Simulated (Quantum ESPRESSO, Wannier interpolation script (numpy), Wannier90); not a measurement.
# Ni: Hall response at cheaper and tighter settings, part 2 of 3

Aim: repeat the whole chain for Ni with tighter settings, and see what each step buys.

Quantum ESPRESSO and Wannier90; PBE, plane waves, spinors with spin–orbit coupling; Wannier interpolation.

So far. Step 7 (The state with spin–orbit coupling, Quantum ESPRESSO): Against the run before, the free energy moves by -343 meV an atom.

### Step 8. Wannier90

Level of this step: PBE plane-wave DFT on spinors with spin-orbit coupling, PseudoDojo norm-conserving fully relativistic potentials; Wannier functions (Wannier90).

Wannier90 is run for this member, with no localisation steps.

Contents of w.win:

```
num_wann = 18
num_bands = 38
exclude_bands = 1-8
dis_win_max = 59.91
dis_froz_max = 21.5
dis_num_iter = 100
dis_conv_tol = 1e-7
dis_mix_ratio = 0.8
num_iter = 0
conv_tol = 1e-6
conv_window = 4
num_print_cycles = 50
guiding_centres = true
spinors = true
spn_formatted = true
write_u_matrices = true
begin projections
f=0.000000,0.000000,0.000000:s;p;d
end projections
begin unit_cell_cart
ang
 0.00000000 1.76193500 1.76193500
 1.76193500 0.00000000 1.76193500
 1.76193500 1.76193500 0.00000000
end unit_cell_cart
begin atoms_frac
Ni 0.00000000 0.00000000 0.00000000
end atoms_frac
mp_grid = 7 7 7
begin kpoints
 0.0000000000 0.0000000000 0.0000000000
 0.0000000000 0.0000000000 0.1428571429
 0.0000000000 0.0000000000 0.2857142857
 ... (the rest of the uniform mesh)
end kpoints
```

On the command line:

```bash
OMP_NUM_THREADS=1 mpirun -n 4 wannier90.x w > wannier90.out
```

What it wrote:

```text
[excerpt: banners, tables of k-points and intermediate centres left out]
                                    SYSTEM
                                    ------
                              Lattice Vectors (Ang)
                    a_1     0.000000   1.761935   1.761935
                    a_2     1.761935   0.000000   1.761935
                    a_3     1.761935   1.761935   0.000000
                   Unit Cell Volume:      10.93955  (Ang^3)
                        Reciprocal-Space Vectors (Ang^-1)
                    b_1    -1.783035   1.783035   1.783035
[...]
 All done: wannier90 exiting
```

Hardware: 4 MPI ranks of Arm Neoverse V2, shared host.

This step gave:

| Property | Result |
| --- | --- |
| gauge-invariant spread | 10.50 Å² |
| diagonal spread | 4.12e-5 Å² |
| off-diagonal spread | 9.628 Å² |
| total spread | 20.13 Å² |

Interpolated by postw90 (geninterp) along a path through the zone, the model misses the run's bands near the Fermi energy by 18 meV r.m.s. (181 meV at most).

### Step 9. Sums over the zone

The same sums are made on Wannier90's model.

Contents of berry.in:

```
seed = w
model = wannier90
reduce_mesh = true
fermi_energy = 18.50480
temperature = 100
threads = 4
electrons = 10
moments = 0.000 -0.000 0.764
meshes = 49 49 49  105 105 105  154 154 154
outer_window = 9.16 59.91
frozen_window = 9.16 21.5
l_leaves_out = 2  # p shells of the metals
broadening = 0.1
plane = -0.5 -0.0 -0.5  1 0 0  0 0 1
plane_points = 61
node_window = 0.2
node_mesh = 14
```

On the command line:

```bash
python berry.py berry.in
```

What it wrote:

```text
Wannier interpolation of Berry-phase quantities

 bands 38, functions 18, k-points 343 (7 7 7), neighbours 8
 states in the outer window: 22 to 36; frozen: 10 to 12
 subspace: Omega_I = 10.5009 A^2 [...]; least singular value of the projections 2.44e-01; [...]; share on the trial orbitals 0.9724
 total spread 20.1291 A^2
   n      centre (A)                     spread (A^2)
   1    0.0000    0.0000    0.0000     1.8509
   2    0.0000    0.0000    0.0000     1.8616
   3    0.0000    0.0000    0.0000     1.9042
   4    0.0000    0.0000    0.0000     1.9165
   5    0.0000    0.0000    0.0000     1.9042
   6    0.0000    0.0000    0.0000     1.9165
[...]
sums are averaged over 16 operations of the point group (8 with time reversal)
 Fermi level of the model for 10 electrons at 100 K: 18.5223 eV (+18 meV from the typed one)
 model ready after 9 s

 anomalous Hall conductivity at the Fermi level (S/cm)
   mesh            T = 0: yz          zx          xy    |  T: yz          zx          xy       seconds   points summed
   49   49   49          0.0         0.0      2462.1  |         0.0         0.0      2415.1      15.7    117649
  105  105  105          0.0         0.0      2378.6  |         0.0         0.0      2390.2      13.0     98784
  154  154  154          0.0         0.0      2459.0  |         0.0         0.0      2387.3      37.5    286062
 mesh 49 49 49: spin Hall z:xy x:yz y:zx    1368.0    2214.6    2019.6; orbital    1454.5    1443.2    1352.4; Nernst   0.000   0.000   1.032
 mesh 105 105 105: spin Hall z:xy x:yz y:zx    1349.1    2180.5    2001.9; orbital    1469.1    1439.8    1338.2; Nernst   0.000   0.000   1.905
 mesh 154 154 154: spin Hall z:xy x:yz y:zx    1364.9    2190.7    1999.2; orbital    1473.0    1440.4    1328.7; Nernst   0.000   0.000   1.064
 largest part removed by the averaging on the shifted mesh 49 49 49 (noise of model and mesh): ahc 35, shc 65, ohc 77

 at the Fermi level, T = 100 K: states below 10.000, density of states 1.628 /eV a cell
 anomalous Nernst conductivity yz zx xy (A/(m K)):     0.000     0.000     1.064
 plasma energies xx yy zz (eV):    6.663    6.663    6.629
 spin moment of the model (muB):    0.000    0.000    0.669
 orbital moment about the atoms (muB):   0.0000   0.0000   0.0570
 spin Hall conductivity ((hbar/e) S/cm); rows current, columns field
   x         0.0        0.0        0.0
             0.0        0.0     2190.7
             0.0    -1999.2        0.0
   y         0.0        0.0    -2190.7
             0.0        0.0        0.0
          1999.2        0.0        0.0
   z         0.0     1364.9        0.0
         -1364.9        0.0        0.0
             0.0        0.0        0.0
 orbital (atom-centred) Hall conductivity ((hbar/e) S/cm); rows current, columns field
   x         0.0        0.0        0.0
             0.0        0.0     1440.4
             0.0    -1328.7        0.0
   y         0.0        0.0    -1440.4
             0.0        0.0        0.0
          1328.7        0.0        0.0
   z         0.0     1473.0        0.0
         -1473.0        0.0        0.0
             0.0        0.0        0.0
[...]
curvature map on 61 x 61 points: largest |Omega| x y z (A^2)      467.3      781.7      467.7

 touching points of neighbouring bands within 0.2 eV: 30 found (7 s; the search isn't exhaustive)
    k (fractional)              lower band  E-EF (eV)  Chern number
  -0.1022  -0.1022   0.2645       11      -0.032 line or unresolved
   0.4658   0.4670  -0.0672        8       0.027 line or unresolved
   0.1022   0.1022  -0.2645       11      -0.032 line or unresolved
  -0.3568  -0.3568   0.0000       11      -0.061       -1
   0.3568   0.3568   0.0000       11      -0.061       +1
  -0.3666  -0.3666  -0.2645       11      -0.032 line or unresolved
   0.3666   0.3666   0.2645       11      -0.032 line or unresolved
  -0.1022  -0.3666   0.0000       11      -0.032 line or unresolved
  -0.3666  -0.1022   0.0000       11      -0.032 line or unresolved
   0.1022   0.3666   0.0000       11      -0.032 line or unresolved
   0.3666   0.1022   0.0000       11      -0.032 line or unresolved
   0.3727   0.3727   0.0000       10      -0.033       -2
  -0.4723   0.4615  -0.0108        8       0.028 line or unresolved
   0.4615  -0.4723  -0.0108        8       0.028 line or unresolved
  -0.0493  -0.3620  -0.4113        9      -0.126 line or unresolved
  -0.3620  -0.0493  -0.4113        9      -0.126 line or unresolved
   0.4514  -0.0486   0.5000        8       0.012       -1
  -0.0486   0.4514   0.5000        8       0.012       -1
  -0.4514   0.0486  -0.5000        8       0.012       +1
   0.0486  -0.4514  -0.5000        8       0.012       +1
  -0.3727  -0.3727   0.0000       10      -0.033       +2
  -0.4631   0.4701   0.0070        8       0.028 line or unresolved
   0.4701  -0.4631   0.0070        8       0.028 line or unresolved
  -0.0339  -0.3947  -0.3824        9      -0.117       -1
  -0.3947  -0.0339  -0.3824        9      -0.117       -1
   0.3584  -0.0534   0.3050        9      -0.147 line or unresolved
  -0.0534   0.3584   0.3050        9      -0.147 line or unresolved
  -0.4780  -0.4584   0.0636        8       0.028 line or unresolved
  -0.0041  -0.3803  -0.3844        8      -0.073 line or unresolved
  -0.3803  -0.0041  -0.3844        8      -0.073 line or unresolved

 done after 85 s
```

Wall time 85 s (4 threads); peak memory 0.39 GiB.

The model follows the run's bands within 1.5 eV of the Fermi energy to 18 meV r.m.s. and 181 meV at worst, inside the 50 and 400 meV that were set as limits.

On the meshes from coarse to fine the Hall conductivity along the spin axis at 100 K reads 2415, 2390 and 2387 S/cm. The last step changes it by under 1 %, so at the Fermi energy the sum has settled for this model.

On the meshes from coarse to fine the spin Hall component z:xy at 100 K reads 1368, 1349 and 1365 (hbar/e) S/cm. The last step changes it by about 1 %, so at the Fermi energy the sum has settled for this model.

### Step 10. The state with spin–orbit coupling, Quantum ESPRESSO

The chain is run anew with the cutoff, the self-consistent mesh, the Wannier mesh and the top of the frozen window raised together, so their effects aren't told apart.

Starting order: parallel moments, majority spin along (0.00, 0.00, 1.00).

Contents of scf.in:

```
&control
  calculation = 'scf', prefix = 'w', outdir = './tmp', pseudo_dir = './pseudo'
/
&system
  ibrav = 0, nat = 1, ntyp = 1
  ecutwfc = 98
  occupations = 'smearing', smearing = 'fd', degauss = 0.003675
  nbnd = 29
  noncolin = .true., lspinorb = .true.
  starting_magnetization(1) = 0.083, angle1(1) = 0.0000, angle2(1) = 0.0000
/
&electrons
  conv_thr = 1e-09, mixing_beta = 0.4, mixing_mode = 'plain', electron_maxstep = 100
/
CELL_PARAMETERS angstrom
 0.00000000 1.76193500 1.76193500
 1.76193500 0.00000000 1.76193500
 1.76193500 1.76193500 0.00000000
ATOMIC_SPECIES
 Ni 1.0 Ni.upf
ATOMIC_POSITIONS crystal
 Ni 0.00000000 0.00000000 0.00000000
K_POINTS automatic
 13 13 13 0 0 0
```

On the command line:

```bash
OMP_NUM_THREADS=1 mpirun -n 4 pw.x -nk 4 -in scf.in > scf.out
```

What it wrote:

```text
[excerpt: banner, timings and solver notes left out]
[banner, memory and clock lines left out]
     bravais-lattice index     =            0
     lattice parameter (alat)  =       4.7087  a.u.
     unit-cell volume          =      73.8238 (a.u.)^3
     number of atoms/cell      =            1
     number of atomic types    =            1
     number of electrons       =        18.00
[...]
xc contribution           =     -42.83995324 Ry
     ewald contribution        =    -223.07584162 Ry
     total magnetization       =    -0.00    -0.00     0.63 Bohr mag/cell
     absolute magnetization    =     0.73 Bohr mag/cell
     convergence has been achieved in  11 iterations
     XML data file, charge density, pseudopotentials, collected wavefunctions
                                        0.00s GPU  (    1923 calls)
                                        0.00s GPU  (    1923 calls)
[key lines of the parts left out:]
!    total energy              =    -335.53669698 Ry
the Fermi energy is    18.4938 ev
```

Elapsed: 57 s, on 4 MPI ranks.

Numbers from this step:

```
Fermi energy           : 18.49 eV
magnetization          : 0, 0, 0.63 μB
absolute magnetization : 0.73 μB
```

The run ends ferromagnetic, in the typed pattern.

Against the run before, the free energy moves by -38 meV an atom.

### Step 11. Wannier90

Wannier90 is run for this member, with no localisation steps.

Changes to w.win since step 8:

```diff
@@ -3,4 +3,4 @@
 exclude_bands = 1-8
-dis_win_max = 59.91
-dis_froz_max = 21.5
+dis_win_max = 59.89
+dis_froz_max = 22.49
 dis_num_iter = 100
@@ -28,7 +28,7 @@
 end atoms_frac
-mp_grid = 7 7 7
+mp_grid = 8 8 8
 begin kpoints
  0.0000000000 0.0000000000 0.0000000000
- 0.0000000000 0.0000000000 0.1428571429
- 0.0000000000 0.0000000000 0.2857142857
+ 0.0000000000 0.0000000000 0.1250000000
+ 0.0000000000 0.0000000000 0.2500000000
  ... (the rest of the uniform mesh)
```

On the command line:

```bash
OMP_NUM_THREADS=1 mpirun -n 4 wannier90.x w > wannier90.out
```

What it wrote:

```text
[excerpt: banners, tables of k-points and intermediate centres left out]
                                    SYSTEM
                                    ------
                              Lattice Vectors (Ang)
                    a_1     0.000000   1.761935   1.761935
                    a_2     1.761935   0.000000   1.761935
                    a_3     1.761935   1.761935   0.000000
                   Unit Cell Volume:      10.93955  (Ang^3)
                        Reciprocal-Space Vectors (Ang^-1)
                    b_1    -1.783035   1.783035   1.783035
[...]
 All done: wannier90 exiting
```

Hardware: 4 MPI ranks.

Wannier90's subspace iteration was stopped at its cap, which is common practice; the check of the interpolation is the first test of the model.

Read from the output:

```yaml
gauge_invariant_spread: 10.67 Å²
diagonal_spread: 1.91e-4 Å²
off_diagonal_spread: 9.672 Å²
total_spread: 20.34 Å²
```

Interpolated by postw90 (geninterp) along a path through the zone, the model misses the run's bands near the Fermi energy by 7.8 meV r.m.s. (57 meV at most).

[end of part 2 of 3]

[Logs and program files are shortened in this print: banners, set-up blocks, solver, clock and traceback lines can be left out without a mark of their own.]

[Logs are printed without paths, hosts, clocks, repeated set-up lines and the standing remarks that a program may print on its own settings, such as how far it seeks lower states.]

[Hosts, paths, dates, database ids (printed as entryN), source tags and the programs' standing remarks are cut or masked in the printed files.]

[Where a cell is said to come from a database of computed structures, the database is the Materials Project.]

[Lattice constants of own cells that a recipe calls measured were typed without a cited source.]

[This study's Quantum ESPRESSO runs used version 7.5.]
